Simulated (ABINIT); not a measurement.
Two runs on RbBr (Fm-3m).

The database entry behind the starting cell differs from later determinations by our own check (about 0.5 % short), so it need not match the best structure at ambient conditions.

It takes space group Fm-3m (No. 225, cubic). The conventional cell has a = 6.854 Å, b = 6.854 Å, c = 6.854 Å, α = 90.00°, β = 90.00°, γ = 90.00°. Nearest to Rb lie 6 Br at 3.43 Å. Br has 6 Rb at 3.43 Å nearest. Farther neighbours and most contacts between anions are not listed.

```xyz
2
Lattice="0.0000 3.4270 3.4270 3.4270 0.0000 3.4270 3.4270 3.4270 0.0000" Properties=species:S:1:pos:R:3 pbc="T T T"
Rb    0.0000    0.0000    0.0000
Br    3.4270    3.4270    3.4270
```

The cell and positions come from the Crystallography Open Database and are kept as given unless a step says otherwise.

The first (ABINIT, G0W0 on PBE, norm-conserving files, 4×4×4 mesh, 61 bands, screening to 106.1 eV, Godby-Needs plasmon pole) moved the gap on the mesh from 4.36 eV to 6.54 eV.

Question: What gap does the second give (ABINIT, evGW0 on PBE, norm-conserving files, 4×4×4 mesh, 61 bands, screening to 106.1 eV, Godby-Needs plasmon pole, carried to self-consistency)?

6.88 eV, that is +0.34 eV from the first. Updating the levels in G widens the gap a little.

The many-body steps are scalar-relativistic: spin-orbit coupling is not in them.

Measured cost of this study's runs, whether or not they are used above (ABINIT, PBE, RbBr, 2 atoms, cutoff 19 Ha), all on 4 MPI ranks of Arm Neoverse V2, shared host:

| run | k-mesh | bands | screening cutoff | frequencies | runs | wall time |
| --- | --- | --- | --- | --- | --- | --- |
| SCF | 6×6×6 | – | – | – | 1 | 4.4 s |
| states at fixed density | 4×4×4 | 69 | – | – | 1 | 14 s |
| screening | 4×4×4 | 61 | 3.9 Ha | plasmon pole | 1 | 6.3 s |
| G0W0 self-energy | 4×4×4 | 61 | 3.9 Ha | plasmon pole | 1 | 3.2 s |
| evGW0 self-energy, one cycle | 4×4×4 | 61 | 3.9 Ha | plasmon pole | 3 | 51 s each |

Each time is that of one step. Some steps read the files of earlier runs, which need not all be listed here.

[Paths, hosts, dates, memory and timing lines, banners, echoed tables and standing remarks are left out of the program output.]

[Logs are printed without paths, hosts, clocks, repeated set-up lines and the standing remarks that a program may print on its own settings, such as how far it seeks lower states.]

[Runs of the session that timed out or met a known fault of the program may be left out.]

[Hosts, paths, dates, database ids (printed as entryN), source tags and the programs' standing remarks are cut or masked in the printed files.]

[G0W0 gaps are taken among the corrected bands and points alone; a level outside them can change the order at an edge.]

[Where the unnamed code stands beside ABINIT at settings called matched, ABINIT's density can come from a denser mesh and the files from another edition; pairs whose starting gaps differed by over 0.03 eV were left out, so agreement reads better than it is.]
